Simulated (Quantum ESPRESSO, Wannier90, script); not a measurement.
# Fe3Ge: a test of exchange couplings that could not be completed, part 2 of 2

Aim: exchange couplings of Fe3Ge from a Wannier model, and a test of them on the energies of other orders.

Quantum ESPRESSO, Wannier90 and TB2J; PBE, plane waves, collinear spins.

So far. Step 2 (Self-consistent run): The run ends ferromagnetic, in the typed pattern. Step 5 (Another try): Wannier90 stops at any keyword that it doesn't know. The line has to be spelt as in its list of keywords or removed.

## Step 9: Order ferro +++

Level of this step: PBE plane-wave DFT, collinear spins, PseudoDojo norm-conserving scalar-relativistic potentials (Quantum ESPRESSO).

The input, order.in:

```
&control
  calculation = 'scf', prefix = 'w', outdir = './tmp', pseudo_dir = './pseudo'
/
&system
  ibrav = 0, nat = 4, ntyp = 2
  ecutwfc = 68
  occupations = 'smearing', smearing = 'fd', degauss = 0.003675
  nspin = 2
  starting_magnetization(1) = 0.262
/
&electrons
  conv_thr = 1e-07, mixing_beta = 0.25, mixing_mode = 'local-TF', electron_maxstep = 100
/
CELL_PARAMETERS angstrom
 3.66050052 0.00000000 0.00000000
 0.00000000 3.66050052 0.00000000
 0.00000000 0.00000000 3.66050052
ATOMIC_SPECIES
 Fe 1.0 Fe.upf
 Ge 1.0 Ge.upf
ATOMIC_POSITIONS crystal
 Fe 0.00000000 0.50000000 0.50000000
 Fe 0.50000000 0.50000000 0.00000000
 Fe 0.50000000 0.00000000 0.50000000
 Ge 0.00000000 0.00000000 0.00000000
K_POINTS automatic
 8 8 8 0 0 0
```

On the command line:

```sh
$ OMP_NUM_THREADS=1 mpirun -n 4 pw.x -nk 4 -in order.in > order.out
```

The log of the run:

```text
[excerpt: banner, timings and solver notes left out]
[banner, memory and clock lines left out]
     bravais-lattice index     =            0
     lattice parameter (alat)  =       6.9173  a.u.
     unit-cell volume          =     330.9924 (a.u.)^3
     number of atoms/cell      =            4
     number of atomic types    =            2
     number of electrons       =        62.00
[...]
xc contribution           =    -150.50802534 Ry
     ewald contribution        =    -637.93518501 Ry
     total magnetization       =     6.77 Bohr mag/cell
     absolute magnetization    =     7.37 Bohr mag/cell
     convergence has been achieved in  11 iterations
     XML data file, charge density, pseudopotentials, collected wavefunctions
                                        0.00s GPU  (     780 calls)
                                        0.00s GPU  (     780 calls)
[key lines of the parts left out:]
!    total energy              =    -930.60532195 Ry
the Fermi energy is    18.3776 ev
```

Run time: 33 s. Hardware: 4 MPI ranks of Arm Neoverse V2, shared host.

The run ends ferromagnetic, with a largest moment of 2.34 μB and 0.008 eV an atom from the first run.

## Step 10: Order antiferro q=(0,0,1/2) +−+−+−

The input, order.in:

```
&control
  calculation = 'scf', prefix = 'w', outdir = './tmp', pseudo_dir = './pseudo'
/
&system
  ibrav = 0, nat = 8, ntyp = 3
  ecutwfc = 68
  occupations = 'smearing', smearing = 'fd', degauss = 0.003675
  nspin = 2
  starting_magnetization(1) = 0.262
  starting_magnetization(2) = -0.262
/
&electrons
  conv_thr = 1e-07, mixing_beta = 0.25, mixing_mode = 'local-TF', electron_maxstep = 100
/
CELL_PARAMETERS angstrom
 3.66050052 0.00000000 0.00000000
 0.00000000 3.66050052 0.00000000
 0.00000000 0.00000000 7.32100104
ATOMIC_SPECIES
 Fe1 1.0 Fe.upf
 Fe2 1.0 Fe.upf
 Ge 1.0 Ge.upf
ATOMIC_POSITIONS crystal
 Fe1 0.00000000 0.50000000 0.25000000
 Fe2 0.00000000 0.50000000 0.75000000
 Fe1 0.50000000 0.50000000 0.00000000
 Fe2 0.50000000 0.50000000 0.50000000
 Fe1 0.50000000 0.00000000 0.25000000
 Fe2 0.50000000 0.00000000 0.75000000
 Ge 0.00000000 0.00000000 0.00000000
 Ge 0.00000000 0.00000000 0.50000000
K_POINTS automatic
 8 8 4 0 0 0
```

The log of the run:

```text
[excerpt: banner, timings and solver notes left out]
[banner, memory and clock lines left out]
     bravais-lattice index     =            0
     lattice parameter (alat)  =       6.9173  a.u.
     unit-cell volume          =     661.9848 (a.u.)^3
     number of atoms/cell      =            8
     number of atomic types    =            3
     number of electrons       =       124.00
[...]
xc contribution           =    -300.95034230 Ry
     ewald contribution        =   -1275.87037002 Ry
     total magnetization       =    -0.00 Bohr mag/cell
     absolute magnetization    =    14.69 Bohr mag/cell
     convergence has been achieved in  15 iterations
     XML data file, charge density, pseudopotentials, collected wavefunctions
                                        0.00s GPU  (    1361 calls)
                                        0.00s GPU  (    1361 calls)
[key lines of the parts left out:]
!    total energy              =   -1861.15987015 Ry
the Fermi energy is    18.2074 ev
```

Wall time 4.2 min (4 MPI ranks).

The run ends antiferromagnetic, with a largest moment of 2.39 μB and 0.094 eV an atom from the first run.

## Step 11: Order antiferro q=(1/2,1/2,1/2) +−+−+−

This run holds the same structure in another cell (a 3.661 → 7.321 Å, b 3.661 → 5.177 Å, c 7.321 → 5.177 Å, α 90.0 → 60.0°, β 90.0 → 45.0°, γ 90.0 → 45.0°).

The input, order.in:

```
&control
  calculation = 'scf', prefix = 'w', outdir = './tmp', pseudo_dir = './pseudo'
/
&system
  ibrav = 0, nat = 8, ntyp = 3
  ecutwfc = 68
  occupations = 'smearing', smearing = 'fd', degauss = 0.003675
  nspin = 2
  starting_magnetization(1) = 0.262
  starting_magnetization(2) = -0.262
/
&electrons
  conv_thr = 1e-07, mixing_beta = 0.25, mixing_mode = 'local-TF', electron_maxstep = 100
/
CELL_PARAMETERS angstrom
 7.32100104 0.00000000 0.00000000
 3.66050052 3.66050052 0.00000000
 3.66050052 0.00000000 3.66050052
ATOMIC_SPECIES
 Fe1 1.0 Fe.upf
 Fe2 1.0 Fe.upf
 Ge 1.0 Ge.upf
ATOMIC_POSITIONS crystal
 Fe1 0.50000000 0.50000000 0.50000000
 Fe2 0.00000000 0.50000000 0.50000000
 Fe1 0.00000000 0.50000000 0.00000000
 Fe2 0.50000000 0.50000000 0.00000000
 Fe1 0.00000000 0.00000000 0.50000000
 Fe2 0.50000000 0.00000000 0.50000000
 Ge 0.00000000 0.00000000 0.00000000
 Ge 0.50000000 0.00000000 0.00000000
K_POINTS automatic
 8 8 8 0 0 0
```

The log of the run:

```text
[excerpt: banner, timings and solver notes left out]
[banner, memory and clock lines left out]
     bravais-lattice index     =            0
     lattice parameter (alat)  =      13.8347  a.u.
     unit-cell volume          =     661.9848 (a.u.)^3
     number of atoms/cell      =            8
     number of atomic types    =            3
     number of electrons       =       124.00
[...]
xc contribution           =    -300.84039217 Ry
     ewald contribution        =   -1275.87037002 Ry
     total magnetization       =    -0.00 Bohr mag/cell
     absolute magnetization    =    13.81 Bohr mag/cell
     convergence has been achieved in  13 iterations
     XML data file, charge density, pseudopotentials, collected wavefunctions
                                        0.00s GPU  (    1877 calls)
                                        0.00s GPU  (    1877 calls)
[key lines of the parts left out:]
!    total energy              =   -1861.14015138 Ry
the Fermi energy is    18.0224 ev
```

Run time: 9.2 min. Hardware: 4 MPI ranks; 37 min of CPU time.

The run ends antiferromagnetic, with a largest moment of 2.20 μB and 0.128 eV an atom from the first run.

## Step 12: What came out

```
test of the couplings : not completed
```

**Reading.** The Wannier model misses the run's bands near the Fermi energy by more than the limits of 50 meV r.m.s. or 400 meV, so its couplings aren't tested.

[Logs and program files are shortened in this print: banners, set-up blocks, solver, clock and traceback lines can be left out without a mark of their own.]

[Logs are printed without paths, hosts, clocks, repeated set-up lines and the standing remarks that a program may print on its own settings, such as how far it seeks lower states.]

[Hosts, paths, dates, database ids (printed as entryN), source tags and the programs' standing remarks are cut or masked in the printed files.]

[Where a cell is said to come from a database of computed structures, the database is the Materials Project.]

[Lattice constants of own cells that a recipe calls measured were typed without a cited source.]

[This study's Quantum ESPRESSO runs used version 7.5.]
